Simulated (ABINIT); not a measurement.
# Cs2AgSbBr6 (Fm-3m): changed settings of a GW run in ABINIT

Aim: change inputs of a GW run on Cs2AgSbBr6 (Fm-3m) and see what moves.

Calculated with ABINIT 10.8.3; PBEsol and many-body steps on it, plane waves.

Most raw output is cut from this account.

### Step 1. The starting structure

The structure is cubic, space group Fm-3m (No. 225). The conventional cell has a = 11.379 Å, b = 11.379 Å, c = 11.379 Å, α = 90.00°, β = 90.00°, γ = 90.00°. Nearest to Cs lie 12 Br at 4.02 Å. Nearest to Ag lie 6 Br at 2.86 Å. Sb has 6 Br at 2.83 Å nearest. Nearest to Br lie 1 Sb at 2.83 Å and 1 Ag at 2.86 Å and 4 Cs at 4.02 Å. Farther neighbours and most contacts between anions are not listed.

Structure file:

```cif
data_structure
_symmetry_space_group_name_H-M 'Fm-3m'
_symmetry_Int_Tables_number 225
_cell_length_a 11.3785
_cell_length_b 11.3785
_cell_length_c 11.3785
_cell_angle_alpha 90.000
_cell_angle_beta 90.000
_cell_angle_gamma 90.000
_cell_volume 1473.18
loop_
_atom_site_label
_atom_site_type_symbol
_atom_site_symmetry_multiplicity
_atom_site_Wyckoff_symbol
_atom_site_fract_x
_atom_site_fract_y
_atom_site_fract_z
_atom_site_occupancy
Cs1 Cs 8 c 0.25000 0.25000 0.75000 1
Ag1 Ag 4 b 0.50000 0.00000 0.00000 1
Sb1 Sb 4 a 0.00000 0.00000 0.00000 1
Br1 Br 24 e 0.24845 0.00000 0.00000 1
```

The cell and positions are those that the Materials Project relaxed with its own functionals (PBE, PBE+U or r2SCAN), kept fixed. Spin-orbit coupling is left out unless a step names it.

### Step 2. Screening, 2×2×2 mesh, 182 bands, screening to 114.3 eV

This step: ABINIT 10.8.3; RPA screening on PBEsol, plane waves, norm-conserving pseudopotentials.

The RPA dielectric matrix is built and inverted for each q.

The input, run.abi:

```
acell 3*1.0 Angstrom
rprim 
  0.000000000000 5.689253000000 5.689253000000
  5.689253000000 0.000000000000 5.689253000000
  5.689253000000 5.689253000000 0.000000000000
ntypat 4
znucl 55 47 51 35
natom 10
typat 1 1 2 3 4 4 4 4 4 4
xred 
  0.750000000000 0.750000000000 0.750000000000
  0.250000000000 0.250000000000 0.250000000000
  0.500000000000 0.500000000000 0.500000000000
  0.000000000000 0.000000000000 0.000000000000
  0.751554000000 0.248446000000 0.248446000000
  0.248446000000 0.248446000000 0.751554000000
  0.248446000000 0.751554000000 0.751554000000
  0.248446000000 0.751554000000 0.248446000000
  0.751554000000 0.248446000000 0.751554000000
  0.751554000000 0.751554000000 0.248446000000
pp_dirpath "pseudos"
pseudos "Cs.upf, Ag.upf, Sb.upf, Br.upf"
ecut 40
ngkpt 2 2 2
nshiftk 1
shiftk 0 0 0
kptopt 1
chksymbreak 0
istwfk *1
occopt 1
irdwfk 1
optdriver 3
nband 182
ecuteps 4.2
inclvkb 2
awtr 1
symchi 1
indata_prefix "in"
outdata_prefix "out"
tmpdata_prefix "tmp"
```

The run is started by

```
$ OMP_NUM_THREADS=1 mpirun -n 8 abinit run.abi > log
```

The job ended after 4 min (8 MPI ranks of Arm Neoverse V1, shared host; peak memory 15 GiB; 32 min of CPU time).

Numbers from this step:

```yaml
eps_infinity_with_local_fields_on_this_mesh_along_the_program_s_q_direction: 6.549
the_same_without_local_fields: 7.771
plasma_frequency: 24.63 eV
plane_waves_in_the_screening_matrix: 965
```

Local fields lower ε∞ by 16 %. On a Γ-centred mesh this coarse the value itself is usually too large, while a short band sum pulls it down.

### Step 3. Base

The self-energy is evaluated for the states that the input lists, and the levels follow from it, in one-shot runs by the linearised quasiparticle equation.

This step: G0W0 on PBEsol, plane waves, norm-conserving pseudopotentials.

Changes to run.abi since step 2:

```diff
@@ -31,8 +31,19 @@
 irdwfk 1
-optdriver 3
+optdriver 4
 nband 182
+gwcalctyp 0
+ecutsigx 40
+symsigma 1
+nkptgw 3
+kptgw 
+  0.5000000000 0.5000000000 0.0000000000
+  0.5000000000 0.0000000000 0.0000000000
+  0.0000000000 0.0000000000 0.0000000000
+bdgw 
+  80 83
+  79 84
+  80 84
 ecuteps 4.2
-inclvkb 2
-awtr 1
-symchi 1
+irdscr 1
+ppmodel 1
 indata_prefix "in"
```

Wall time 76 s (8 MPI ranks); peak memory 9.2 GiB.

Numbers from this step:

```yaml
g0w0_gap_on_the_points_computed: 2.533 eV
starting_gap_on_the_mesh: 0.8123 eV
k_of_the_valence_top: 0.5, 0.5, 0
k_of_the_conduction_bottom: 0.5, 0, 0
z_at_the_valence_top: 0.789
z_at_the_conduction_bottom: 0.812
least_direct_g0w0_gap_on_the_computed_points: 3.735 eV
```

The gap on the mesh goes from 0.81 eV to 2.53 eV, a correction of +1.72 eV.

### Step 4. Exchange cutoff

Changes to run.abi since step 3:

```diff
@@ -34,3 +34,3 @@
 gwcalctyp 0
-ecutsigx 40
+ecutsigx 6
 symsigma 1
```

It took 71 s on 8 MPI ranks; peak memory 6.3 GiB.

Numbers from this step:

```yaml
g0w0_gap_on_the_points_computed: 1.848 eV
starting_gap_on_the_mesh: 0.8123 eV
k_of_the_valence_top: 0.5, 0.5, 0
k_of_the_conduction_bottom: 0.5, 0, 0
z_at_the_valence_top: 0.789
z_at_the_conduction_bottom: 0.812
least_direct_g0w0_gap_on_the_computed_points: 3.255 eV
```

### Step 5. Screening cutoff above the file's

Changes to run.abi since step 4:

```diff
@@ -34,3 +34,3 @@
 gwcalctyp 0
-ecutsigx 6
+ecutsigx 40
 symsigma 1
@@ -45,3 +45,3 @@
   80 84
-ecuteps 4.2
+ecuteps 16.8
 irdscr 1
@@ -51 +51,2 @@
 tmpdata_prefix "tmp"
+gwmem 10
```

The run is started by

```
$ OMP_NUM_THREADS=8 abinit run.abi > log
```

It took 3.2 min on 8 threads; peak memory 0.95 GiB.

The run ended normally, though the input holds a fault or crude settings.

The fault put into this input: screening cutoff above the file's. It printed a gap of 2.53 eV, the value of the sound run: the program fell back on what its files hold, so an unchanged gap is no proof of convergence.

### Step 6. The runs together

Times are wall times on 8 MPI ranks of Arm Neoverse V1, shared host, good to a factor of about two. A run's time includes the screening step that it read.

| run | mesh | bands | screening cutoff (eV) | DFT gap (eV) | gap on the mesh (eV) | direct (eV) | ε∞ used | time |
| --- | --- | --- | --- | --- | --- | --- | --- | --- |
| base | 2×2×2 | 182 | 114.3 | 0.812 | 2.533 | 3.735 | 6.55 | 5.3 min |
| exchange cutoff | 2×2×2 | 182 | 114.3 | 0.812 | 1.848 | 3.255 | 6.55 | 5.2 min |

### Step 7. What came out

- base: 2.533 eV
- exchange cutoff: 1.848 eV
- known limits: not at the basis limit; d shell near the gap, gap tends to lie low; no spin-orbit coupling; coarse k mesh

Exchange cutoff: −0.685 eV against base (keys changed: ecutsigx). Bands and cutoff are finite, so the gap is not at the basis limit. The miss can reach some tenths of an eV and take either sign; the mesh is an error of its own. The 2×2×2 mesh is coarse for this cell, which bears on the long-range parts of exchange and screening. A d shell, filled or nearly so, lies near the gap. One-shot GW converges very slowly in bands there, not always from below, and on a semilocal start the gap tends to come out low; starts rich in exact exchange can overshoot instead. The many-body steps are scalar-relativistic: spin-orbit coupling is not in them.

[Paths, hosts, dates, memory and timing lines, banners, echoed tables and standing remarks are left out of the program output.]

[Logs are printed without paths, hosts, clocks, repeated set-up lines and the standing remarks that a program may print on its own settings, such as how far it seeks lower states.]

[Runs of the session that timed out or met a known fault of the program may be left out.]

[Hosts, paths, dates, database ids (printed as entryN), source tags and the programs' standing remarks are cut or masked in the printed files.]

[G0W0 gaps are taken among the corrected bands and points alone; a level outside them can change the order at an edge.]

[Where the unnamed code stands beside ABINIT at settings called matched, ABINIT's density can come from a denser mesh and the files from another edition; pairs whose starting gaps differed by over 0.03 eV were left out, so agreement reads better than it is.]
